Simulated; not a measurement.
## H_O in SiBi2O5 (Cmc2_1), charge +1

Wanted: the geometry of H_O at charge +1 in SiBi2O5 (Cmc2_1), and the states that it brings. We take a cell of 64 host atoms with 1 O taken out and 1 H put in.

Program: an electronic-structure code. Level of theory: plane-wave PAW DFT, PBEsol; relaxation and single points of a defect supercell at fixed charge in a uniform background. Results are calculated unless marked as measured.

### 1. The starting structure

The cell holds 64 atoms: 8 Si, 16 Bi, 39 O and 1 H. Its edges and angles: a = 10.655 Å, b = 10.961 Å, c = 8.065 Å, α = 109.9°, β = 90.0°, γ = 90.0°. It derives from SiBi2O5 (space group Cmc2_1). Nearest the centre at fractional (0.492, 0.621, 0.501): H23 at 0.00 Å, Bi22 at 2.18 Å, Bi36 at 2.26 Å, Bi19 at 2.31 Å, Bi53 at 2.49 Å, O57 at 2.67 Å, O25 at 2.67 Å, O26 at 2.74 Å. The cell carries charge +1.

The host's dielectric constants go in as inputs: (4.57, 5.22, 5.26) for the electrons alone, (17.71, 36.94, 38.67) with the ions, computed on the host (DFPT, PBEsol).

The cell's shortest repeat is 8.1 Å.

### 2. Geometry, PBEsol

Each atom starts 0.08 Å or so off its site in a random direction. Forces are taken at one point at (¼, ¼, ¼). The cell holds 1 electron fewer than the neutral one, with a uniform background that keeps it neutral on the whole.

The input, qp1.relax/input.yaml:

```yaml
crystal:
  lattice:
    - [0.0, 0.0, -10.65471664]
    - [0.0, 10.96114708, 0.0]
    - [7.58560183, -2.74028677, 0.0]
  atoms:
    - { symbol: Si, position: [0.09979306, 0.16058631, 0.0] }
    - { symbol: Si, position: [0.34979306, 0.33941369, 0.0] }
    - { symbol: Bi, position: [0.37758924, 0.02779022, 0.66926942] }
    - { symbol: Bi, position: [0.12758924, 0.47220978, 0.33073058] }
    - { symbol: Bi, position: [0.12758924, 0.30684449, 0.66926942] }
    - { symbol: Bi, position: [0.37758924, 0.19315551, 0.33073058] }
    - { symbol: O, position: [0.49242839, 0.1206775, 0.50094877] }
    - { symbol: O, position: [0.24242839, 0.3793225, 0.49905123] }
    - { symbol: O, position: [0.24242839, 0.12979689, 0.50094877] }
    - { symbol: O, position: [0.49242839, 0.37020311, 0.49905123] }
    - { symbol: O, position: [0.08770652, 0.04099567, 0.81619981] }
    - { symbol: O, position: [0.33770652, 0.45900433, 0.18380019] }
    - { symbol: O, position: [0.48575963, 0.26527088, 0.0] }
    - { symbol: O, position: [0.23575963, 0.23472912, 0.0] }
    - { symbol: O, position: [0.08770652, 0.13289577, 0.18380019] }
    - { symbol: O, position: [0.33770652, 0.36710423, 0.81619981] }
    - { symbol: Si, position: [0.09979306, 0.66058631, 0.0] }
    - { symbol: Si, position: [0.34979306, 0.83941369, 0.0] }
    - { symbol: Bi, position: [0.37758924, 0.52779022, 0.66926942] }
    - { symbol: Bi, position: [0.12758924, 0.97220978, 0.33073058] }
    - { symbol: Bi, position: [0.12758924, 0.80684449, 0.66926942] }
    - { symbol: Bi, position: [0.37758924, 0.69315551, 0.33073058] }
    - { symbol: H, position: [0.49242839, 0.6206775, 0.50094877] }
    - { symbol: O, position: [0.24242839, 0.8793225, 0.49905123] }
    - { symbol: O, position: [0.24242839, 0.62979689, 0.50094877] }
    - { symbol: O, position: [0.49242839, 0.87020311, 0.49905123] }
    - { symbol: O, position: [0.08770652, 0.54099567, 0.81619981] }
    - { symbol: O, position: [0.33770652, 0.95900433, 0.18380019] }
    - { symbol: O, position: [0.48575963, 0.76527088, 0.0] }
    - { symbol: O, position: [0.23575963, 0.73472912, 0.0] }
    - { symbol: O, position: [0.08770652, 0.63289577, 0.18380019] }
    - { symbol: O, position: [0.33770652, 0.86710423, 0.81619981] }
    - { symbol: Si, position: [0.59979306, 0.16058631, 0.0] }
    - { symbol: Si, position: [0.84979306, 0.33941369, 0.0] }
    - { symbol: Bi, position: [0.87758924, 0.02779022, 0.66926942] }
    - { symbol: Bi, position: [0.62758924, 0.47220978, 0.33073058] }
    - { symbol: Bi, position: [0.62758924, 0.30684449, 0.66926942] }
    - { symbol: Bi, position: [0.87758924, 0.19315551, 0.33073058] }
    - { symbol: O, position: [0.99242839, 0.1206775, 0.50094877] }
    - { symbol: O, position: [0.74242839, 0.3793225, 0.49905123] }
    - { symbol: O, position: [0.74242839, 0.12979689, 0.50094877] }
    - { symbol: O, position: [0.99242839, 0.37020311, 0.49905123] }
    - { symbol: O, position: [0.58770652, 0.04099567, 0.81619981] }
    - { symbol: O, position: [0.83770652, 0.45900433, 0.18380019] }
    - { symbol: O, position: [0.98575963, 0.26527088, 0.0] }
    - { symbol: O, position: [0.73575963, 0.23472912, 0.0] }
    - { symbol: O, position: [0.58770652, 0.13289577, 0.18380019] }
    - { symbol: O, position: [0.83770652, 0.36710423, 0.81619981] }
    - { symbol: Si, position: [0.59979306, 0.66058631, 0.0] }
    - { symbol: Si, position: [0.84979306, 0.83941369, 0.0] }
    - { symbol: Bi, position: [0.87758924, 0.52779022, 0.66926942] }
    - { symbol: Bi, position: [0.62758924, 0.97220978, 0.33073058] }
    - { symbol: Bi, position: [0.62758924, 0.80684449, 0.66926942] }
    - { symbol: Bi, position: [0.87758924, 0.69315551, 0.33073058] }
    - { symbol: O, position: [0.99242839, 0.6206775, 0.50094877] }
    - { symbol: O, position: [0.74242839, 0.8793225, 0.49905123] }
    - { symbol: O, position: [0.74242839, 0.62979689, 0.50094877] }
    - { symbol: O, position: [0.99242839, 0.87020311, 0.49905123] }
    - { symbol: O, position: [0.58770652, 0.54099567, 0.81619981] }
    - { symbol: O, position: [0.83770652, 0.95900433, 0.18380019] }
    - { symbol: O, position: [0.98575963, 0.76527088, 0.0] }
    - { symbol: O, position: [0.73575963, 0.73472912, 0.0] }
    - { symbol: O, position: [0.58770652, 0.63289577, 0.18380019] }
    - { symbol: O, position: [0.83770652, 0.86710423, 0.81619981] }
  host:
    repeats: [2, 2, 1]
    atoms:
      - { symbol: Si, position: [0.19958612, 0.32117263, 0.0] }
      - { symbol: Si, position: [0.69958612, 0.67882737, 0.0] }
      # ... 14 more atoms of the perfect host
total_charge: 1
basis:
  ecutwfc: 420
  xc_grid: 2
hamiltonian:
  xc: pbesol
kpoints:
  mp_grid: { grid: [1, 1, 1], shift: [0.25, 0.25, 0.25] }
scf:
  occupations: { method: fixed }
  max_iter: 100
output:
  forces: true
  charged_corrections:
    epsilon: [4.57, 5.22, 5.26]
    static_epsilon: [17.71, 36.94, 38.67]
    defect_position: [0.492498, 0.619727, 0.500303]
relax:
  f_tol: 0.02
  max_steps: 80
  random_displacement: { amplitude: 0.08, seed: 5929 }
checkpoint:
  write: "../qp1.relax.run"
  compress: false
  write_wavefunctions: true
  write_every: 100000
```

Command:

```sh
$ dft run input.yaml --threads 4 --pin off --max-ram 6594MiB --backend cpu --events-out ev --progress --plain --runs-dir out
```

Numbers of over 12 decimals in the logs are rounded to 6 here.

What it wrote:

```text
[... repeated set-up lines and file paths are left out, and long positions are rounded to six places ...]
Engine: dft, x86_64-unknown-linux-gnu
Pseudopotentials: kind: paw
Pseudopotential: Si, paw, valence charge 4, recommended cutoff 420 eV (normal), Si.paw
Pseudopotential: Bi, paw, valence charge 15, recommended cutoff 420 eV (normal), Bi.paw
Pseudopotential: O, paw, valence charge 6, recommended cutoff 420 eV (normal), O.paw
Pseudopotential: H, paw, valence charge 1, recommended cutoff 420 eV (normal), H.paw
Functional definition: PBEsol
  exchange = pbesol_x
  correlation = pbesol_c
Crystal: 64 atoms, lattice volume = 885.907 Å³
Basis set: ecut = 420 eV, 17341 PW (Γ), exchange–correlation on 144×150×108 points (8 copies of the dense FFT grid, shifted against one another)
Bands: 317, of which v1, the nominal top of the filled ones, is band 253 counted from 1 (252 counted from 0)
Symmetry: 1 space group operations
k-points: 1
Non-local potential: Si, projectors of the file, l = 0: 2, l = 1: 2, l = 2: 2
Non-local potential: Bi, projectors of the file, l = 0: 2, l = 1: 2, l = 2: 2, l = 3: 2
Non-local potential: O, projectors of the file, l = 0: 2, l = 1: 2, l = 2: 1
Non-local potential: H, projectors of the file, l = 0: 2, l = 1: 1
PAW form: soft (Blöchl's): semilocal exchange-correlation on the pseudo side does not see the compensation charge
PAW frozen core: Si, regenerated for the run's functional, and the local potential with it (the file was generated under x = pbe(κ = 0.804, μ = 0.219515), c = pbe(β = 0.066725))
PAW frozen core: Bi, regenerated for the run's functional, and the local potential with it (the file was generated under x = pbe(κ = 0.804, μ = 0.219515), c = pbe(β = 0.066725))
PAW frozen core: O, regenerated for the run's functional, and the local potential with it (the file was generated under x = pbe(κ = 0.804, μ = 0.219515), c = pbe(β = 0.066725))
PAW one-centre angular grid: Si, 110 points (default); XC on 64 Gauss nodes
PAW one-centre angular grid: Bi, 590 points (default); XC on 64 Gauss nodes
PAW one-centre angular grid: O, 110 points (default); XC on 64 Gauss nodes
PAW one-centre angular grid: H, 110 points (default); XC on 64 Gauss nodes
Initial density: superposition of atomic densities (neutral atoms scaled as one to the charged cell's electrons: chi_scale 0, normalization atom), corrected by the library's trained network
Initial wavefunctions: pseudopotential atomic-orbital guess
Functional: x = pbesol(κ = 0.804, μ = 0.123457), c = pbesol(β = 0.046)
SCF iter   1: F=—  HF=-222757.217120 eV  |F-HF|=—  |Δ(HF+E_count)|=         —  Δρ=1.13e-2  dr2=1.17e0  ethr=1.77e-3  ⟨swp⟩=5.0  Hψ=962  notcnv=0  defer=61
preconditioner: auto → Resta (q_TF=auto, 2.485 Å⁻¹)  ε∞=3.5  [insulator: Δε(μ)=2.664 eV  Ē_g=17.678 eV  n_scr=232 (ndim 8)  ℏωp=28.1 eV  f_vac=0.034  ε∞_Penn≈3.5]
SCF iter   2: F=—  HF=-222756.916740 eV  |F-HF|=—  |Δ(HF+E_count)|=   3.00e-1  Δρ=2.96e-3  dr2=1.05e-1  ethr=2.31e-4  ⟨swp⟩=2.0  Hψ=475  notcnv=0  defer=62
SCF iter   3: F=—  HF=-222756.896459 eV  |F-HF|=—  |Δ(HF+E_count)|=   2.03e-2  Δρ=1.26e-3  dr2=2.10e-2  ethr=2.07e-5  ⟨swp⟩=3.0  Hψ=371  notcnv=0  defer=62
SCF iter   4: F=—  HF=-222756.893227 eV  |F-HF|=—  |Δ(HF+E_count)|=   3.23e-3  Δρ=8.88e-4  dr2=1.03e-2  ethr=4.15e-6  ⟨swp⟩=2.0  Hψ=400  notcnv=0  defer=62
SCF iter   5: F=—  HF=-222756.891209 eV  |F-HF|=—  |Δ(HF+E_count)|=   2.02e-3  Δρ=2.41e-4  dr2=7.39e-4  ethr=2.05e-6  ⟨swp⟩=2.0  Hψ=369  notcnv=0  defer=62
SCF iter   6: F=—  HF=-222756.892124 eV  |F-HF|=—  |Δ(HF+E_count)|=   9.15e-4  Δρ=1.13e-4  dr2=1.14e-4  ethr=1.46e-7  ⟨swp⟩=2.0  Hψ=451  notcnv=0  defer=62
SCF iter   7: F=—  HF=-222756.892127 eV  |F-HF|=—  |Δ(HF+E_count)|=   3.55e-6  Δρ=3.86e-5  dr2=1.36e-5  ethr=2.26e-8  ⟨swp⟩=2.0  Hψ=399  notcnv=0  defer=62
SCF iter   8: F=-222756.892133 eV  HF=-222756.892134 eV  |F-HF|=1.29e-6  |Δ(HF+E_count)|=   7.02e-6  Δρ=2.14e-5  dr2=4.03e-6  ethr=1.98e-9  ⟨swp⟩=4.0  Hψ=960  notcnv=0
SCF 1 converged in 8 iterations: F = -222756.892133 eV  dr2 = 4.03e-6
  greatest PAW one-centre occupation: 0.992 electrons in one spin orbital (limit 2), on the Bi atom at site 53 (counted from 0), in its partial waves of l = 2
relax step   1: F+E_penalty+E_count = -222756.89213294 eV  Δ(F+E_penalty+E_count) = +0.000e0 eV  max|allowed force component| = 6.699e0 eV/Å  Δτ_max = 0.0000 Å  (8 SCF iters, dr2 threshold 1.00e-5 eV, accepted)
[... the SCF cycles and remarks between the steps are left out from here to the last step ...]
relax step   2: F+E_penalty+E_count = -222759.91625930 eV  Δ(F+E_penalty+E_count) = -3.024e0 eV  max|allowed force component| = 3.601e0 eV/Å  Δτ_max = 0.1994 Å  (8 SCF iters, dr2 threshold 1.00e-4 eV, accepted)
relax step   3: F+E_penalty+E_count = -222761.01019082 eV  Δ(F+E_penalty+E_count) = -1.094e0 eV  max|allowed force component| = 1.389e0 eV/Å  Δτ_max = 0.1520 Å  (7 SCF iters, dr2 threshold 1.00e-4 eV, accepted)
relax step   4: F+E_penalty+E_count = -222761.27156467 eV  Δ(F+E_penalty+E_count) = -2.614e-1 eV  max|allowed force component| = 4.475e-1 eV/Å  Δτ_max = 0.1186 Å  (6 SCF iters, dr2 threshold 1.00e-4 eV, accepted)
relax step   5: F+E_penalty+E_count = -222761.31571742 eV  Δ(F+E_penalty+E_count) = -4.415e-2 eV  max|allowed force component| = 2.991e-1 eV/Å  Δτ_max = 0.1944 Å  (6 SCF iters, dr2 threshold 2.08e-5 eV, accepted)
relax step   6: F+E_penalty+E_count = -222761.37128924 eV  Δ(F+E_penalty+E_count) = -5.557e-2 eV  max|allowed force component| = 1.641e-1 eV/Å  Δτ_max = 0.1916 Å  (7 SCF iters, dr2 threshold 9.28e-6 eV, accepted)
relax step   7: F+E_penalty+E_count = -222761.37594492 eV  Δ(F+E_penalty+E_count) = -4.656e-3 eV  max|allowed force component| = 2.610e-1 eV/Å  Δτ_max = 0.1075 Å  (7 SCF iters, dr2 threshold 8.11e-6 eV, accepted)
relax step   8: F+E_penalty+E_count = -222761.33322604 eV  Δ(F+E_penalty+E_count) = +4.272e-2 eV  max|allowed force component| = 3.699e-1 eV/Å  Δτ_max = 0.1448 Å  (7 SCF iters, dr2 threshold 2.05e-5 eV, rejected (line search))
relax step   9: F+E_penalty+E_count = -222761.40323625 eV  Δ(F+E_penalty+E_count) = -2.729e-2 eV  max|allowed force component| = 7.318e-2 eV/Å  Δτ_max = 0.0370 Å  (9 SCF iters, accepted)
relax step  10: F+E_penalty+E_count = -222761.40513950 eV  Δ(F+E_penalty+E_count) = -1.903e-3 eV  max|allowed force component| = 3.342e-2 eV/Å  Δτ_max = 0.0186 Å  (7 SCF iters, dr2 threshold 4.21e-7 eV, accepted)
relax step  11: F+E_penalty+E_count = -222761.40615795 eV  Δ(F+E_penalty+E_count) = -1.018e-3 eV  max|allowed force component| = 2.205e-2 eV/Å  Δτ_max = 0.0099 Å  (7 SCF iters, accepted)
SCF iter   1: F=—  HF=-222761.405264 eV  |F-HF|=—  |Δ(HF+E_count)|=         —  Δρ=1.69e-4  dr2=1.73e-4  ethr=3.40e-7  ⟨swp⟩=4.0  Hψ=606  notcnv=0  defer=62
SCF iter   2: F=—  HF=-222761.405255 eV  |F-HF|=—  |Δ(HF+E_count)|=   9.00e-6  Δρ=8.92e-5  dr2=4.73e-5  ethr=3.41e-8  ⟨swp⟩=1.0  Hψ=338  notcnv=0  defer=60
SCF iter   3: F=—  HF=-222761.406380 eV  |F-HF|=—  |Δ(HF+E_count)|=   1.13e-3  Δρ=5.18e-5  dr2=2.26e-5  ethr=9.36e-9  ⟨swp⟩=2.0  Hψ=399  notcnv=0  defer=60
SCF iter   4: F=—  HF=-222761.406376 eV  |F-HF|=—  |Δ(HF+E_count)|=   4.10e-6  Δρ=9.18e-6  dr2=7.54e-7  ethr=4.46e-9  ⟨swp⟩=2.0  Hψ=399  notcnv=0  defer=60
SCF iter   5: F=—  HF=-222761.406376 eV  |F-HF|=—  |Δ(HF+E_count)|=   3.90e-9  Δρ=3.66e-6  dr2=1.02e-7  ethr=1.49e-10  ⟨swp⟩=2.0  Hψ=395  notcnv=0  defer=60
SCF iter   6: F=-222761.406376 eV  HF=-222761.406376 eV  |F-HF|=1.83e-9  |Δ(HF+E_count)|=   8.59e-9  Δρ=1.61e-6  dr2=1.92e-8  ethr=1.98e-11  ⟨swp⟩=4.0  Hψ=944  notcnv=0
SCF 12 converged in 6 iterations: F = -222761.406376 eV  dr2 = 1.92e-8
relax step  12: F+E_penalty+E_count = -222761.40637603 eV  Δ(F+E_penalty+E_count) = -2.181e-4 eV  max|allowed force component| = 1.876e-2 eV/Å  Δτ_max = 0.0058 Å  (6 SCF iters, accepted)
NSCF: frozen V_eff on 1 k-points
the band table was solved once a step of the walk had ended and its energy, with any forces and stress, was formed, with the checks that follow a solve (1319 applications of the Hamiltonian). They found nothing against the state; [...]
SCF converged after 6 iterations
Free energy (F): -222761.406376 eV
Harris-Foulkes:  -222761.406376 eV  (|F-HF|=1.83e-9)
Internal energy: -222761.406376 eV  (E = F + TS)
E sigma→0 (E₀):  -222761.406376 eV
Fermi energy:    8.222389 eV
--- Per-component energies (eV) ---
  E_band       = -1534.520305
  E_kinetic    = 12043.444982
  E_local      = -39112.045390  (includes V_loc(G=0)·N_el)
  E_nonlocal   = 11143.125769
  E_hartree    = 13393.972484
  E_xc         = -5711.215432
  E_vxc        = -6361.356040  (∫ρ·V_xc dr)
  E_paw        = -178099.796126  (= ΣΔE_a)
  E_vpaw       = -6035.719389  (= ΣTr[D̂ρ^β])
  E_aug_tail   = 0.087484  (compensation charges beyond the density's cutoff)
  E_ewald      = -36422.044897
  E_core_change = 3.064749  (= ΣΔE_core)
  E_smearing   = -0.000000  (= −TS)
  E_closure    = -0.000000  (closes the sum)
  E_deformation_potential = 15.946184  (in the stress; not in F)
  Σ components = -222761.406376   (vs F -222761.406376, Δ=0.00e0)
--- Forces (eV/Å), atoms counted from 1 ---
  atom   1  Si     0.00178075     0.00895445    -0.00672982
  atom   2  Si     0.00035931     0.00518862    -0.00465247
  [... 7 atoms left out ...]
  atom  10  O      0.00179121    -0.00424129    -0.00191410
  [... 8 atoms left out ...]
  atom  19  Bi     0.00310868    -0.00565154     0.00226283
  [... 2 atoms left out ...]
  atom  22  Bi    -0.00001928     0.00068631    -0.00363125
  atom  23  H      0.00250466    -0.00452881     0.00564478
  [... 1 atom left out ...]
  atom  25  O      0.00213462    -0.00009527     0.00063940
  atom  26  O      0.00145612     0.00088191     0.00204443
  [... 9 atoms left out ...]
  atom  36  Bi    -0.00677944     0.00648558     0.00478271
  [... 16 atoms left out ...]
  atom  53  Bi     0.00288108    -0.00263267     0.00168325
  [... 3 atoms left out ...]
  atom  57  O      0.00316255    -0.00181357    -0.00550511
  [... 5 atoms left out ...]
  atom  63  O     -0.00021045    -0.00025758    -0.00062105
  [... 1 atom left out ...]
  max |Σ_I F_I| component: 1.75e-5 eV/Å
--- Charged-cell corrections in eV (Makov–Payne, q = +1.000 e, ε = [17.710, 36.940, 38.670]) ---
  F (periodic)     = -222761.406376  (uncorrected; the corrections below are reported, never added to it)
  E_corr1          = +0.072607  (monopole, q²α_M/2ε̄L, of the cell on which ε is isotropic)
  F Makov-Payne    = -222761.333769  (F + E_corr1; no measured alignment; for a localised charge, not one spread in a band: unchecked)
  no potential alignment in this run, which stands beside a crystal: run the host's input off dft write-host-input, and read the two finished runs by dft place-levels (neither reads a slab, a wire or a sheet, whose cell leaves a vacuum)
--- Band table (eV) ---
  k-point 0: bands = ["-13.5097", "-13.4863", "-13.4691", "-13.4345", [... 309 left out ...] "17.5386", "17.6716", "17.7493", "17.8016"]
--- Relaxed structure (12 steps of the walk, 11 accepted, 0 SCFs on fresh bases) ---
  F+E_penalty+E_count = -222761.40637603 eV   max|allowed force component| = 1.876e-2 eV/Å
  atoms:
    - { symbol: Si, position: [0.101607, 0.162148, 0.000663] }
    - { symbol: Si, position: [0.351650, 0.340870, 0.001646] }
    [... 7 atoms left out ...]
    - { symbol: O, position: [0.491458, 0.374100, 0.500437] }
    [... 8 atoms left out ...]
    - { symbol: Bi, position: [0.373662, 0.518271, 0.681474] }
    [... 2 atoms left out ...]
    - { symbol: Bi, position: [0.381086, 0.692353, 0.332252] }
    - { symbol: H, position: [0.485572, 0.617820, 0.478301] }
    [... 1 atom left out ...]
    - { symbol: O, position: [0.244395, 0.629708, 0.503619] }
    - { symbol: O, position: [0.493751, 0.868160, 0.502091] }
    [... 9 atoms left out ...]
    - { symbol: Bi, position: [0.636173, 0.470310, 0.323176] }
    [... 16 atoms left out ...]
    - { symbol: Bi, position: [0.633362, 0.818425, 0.683172] }
    [... 3 atoms left out ...]
    - { symbol: O, position: [0.734509, 0.631545, 0.503127] }
    [... 5 atoms left out ...]
    - { symbol: O, position: [0.589437, 0.633535, 0.185631] }
    [... 1 atom left out ...]
```

The job ended after 66 s (4 threads of Intel Xeon 6975P-C (Granite Rapids), shared host; peak memory 1.9 GiB; 4 min of CPU time).

The steps of the relaxation:

| step | energy less that of the first step (eV) | largest force component (eV/Å) |
| --- | --- | --- |
| 1 | 0.0000 | 6.6993 |
| 2 | -3.0241 | 3.6014 |
| 3 | -4.1181 | 1.3892 |
| 4 | -4.3794 | 0.4475 |
| 5 | -4.4236 | 0.2991 |
| 6 | -4.4792 | 0.1641 |
| 7 | -4.4838 | 0.2610 |
| 8 | -4.4411 | 0.3699 |
| 9 | -4.5111 | 0.0732 |
| 10 | -4.5130 | 0.0334 |
| 11 | -4.5140 | 0.0221 |
| 12 | -4.5142 | 0.0188 |

Relaxation step 8 was tried and not accepted.

The atoms that moved most (Å, from the sites as typed, ahead of the random displacement, the mean shift of all atoms taken out):

| atom | dx | dy | dz | length |
| --- | --- | --- | --- | --- |
| H23 | -0.172 | 0.033 | 0.074 | 0.191 |
| Bi19 | 0.092 | -0.136 | 0.043 | 0.169 |
| Bi53 | 0.105 | 0.091 | -0.060 | 0.151 |
| Bi36 | -0.058 | 0.002 | -0.090 | 0.107 |
| O64 | 0.037 | 0.039 | 0.075 | 0.092 |
| O44 | -0.017 | -0.010 | 0.090 | 0.092 |
| O57 | 0.016 | 0.015 | 0.086 | 0.088 |
| Bi5 | -0.022 | -0.043 | 0.061 | 0.078 |

The largest force component ends at 0.0188 eV/Å, within the tolerance of 0.02 eV/Å. The energy fell by 4.51 eV, counted from the randomly displaced start.

Neighbours of H23 at the end:

| atom | distance (Å) |
| --- | --- |
| Bi22 | 1.987 |
| Bi36 | 2.319 |
| Bi19 | 2.552 |
| O25 | 2.578 |
| O57 | 2.660 |
| O63 | 2.665 |
| O26 | 2.686 |
| O10 | 2.738 |
| Bi53 | 2.752 |

[end of part 1 of 2]

[Logs are printed without paths, hosts, clocks, repeated set-up lines and the standing remarks that a program may print on its own settings, such as how far it seeks lower states.]

[Hosts, paths, dates, database ids (printed as entryN), source tags and the programs' standing remarks are cut or masked in the printed files.]

[A defect's name tells the site on which it was built; relaxed atoms can leave that site.]

[For some hosts the program warned that the k-mesh of the response run may be too coarse for force constants and the static dielectric constant; such warnings are not shown here.]
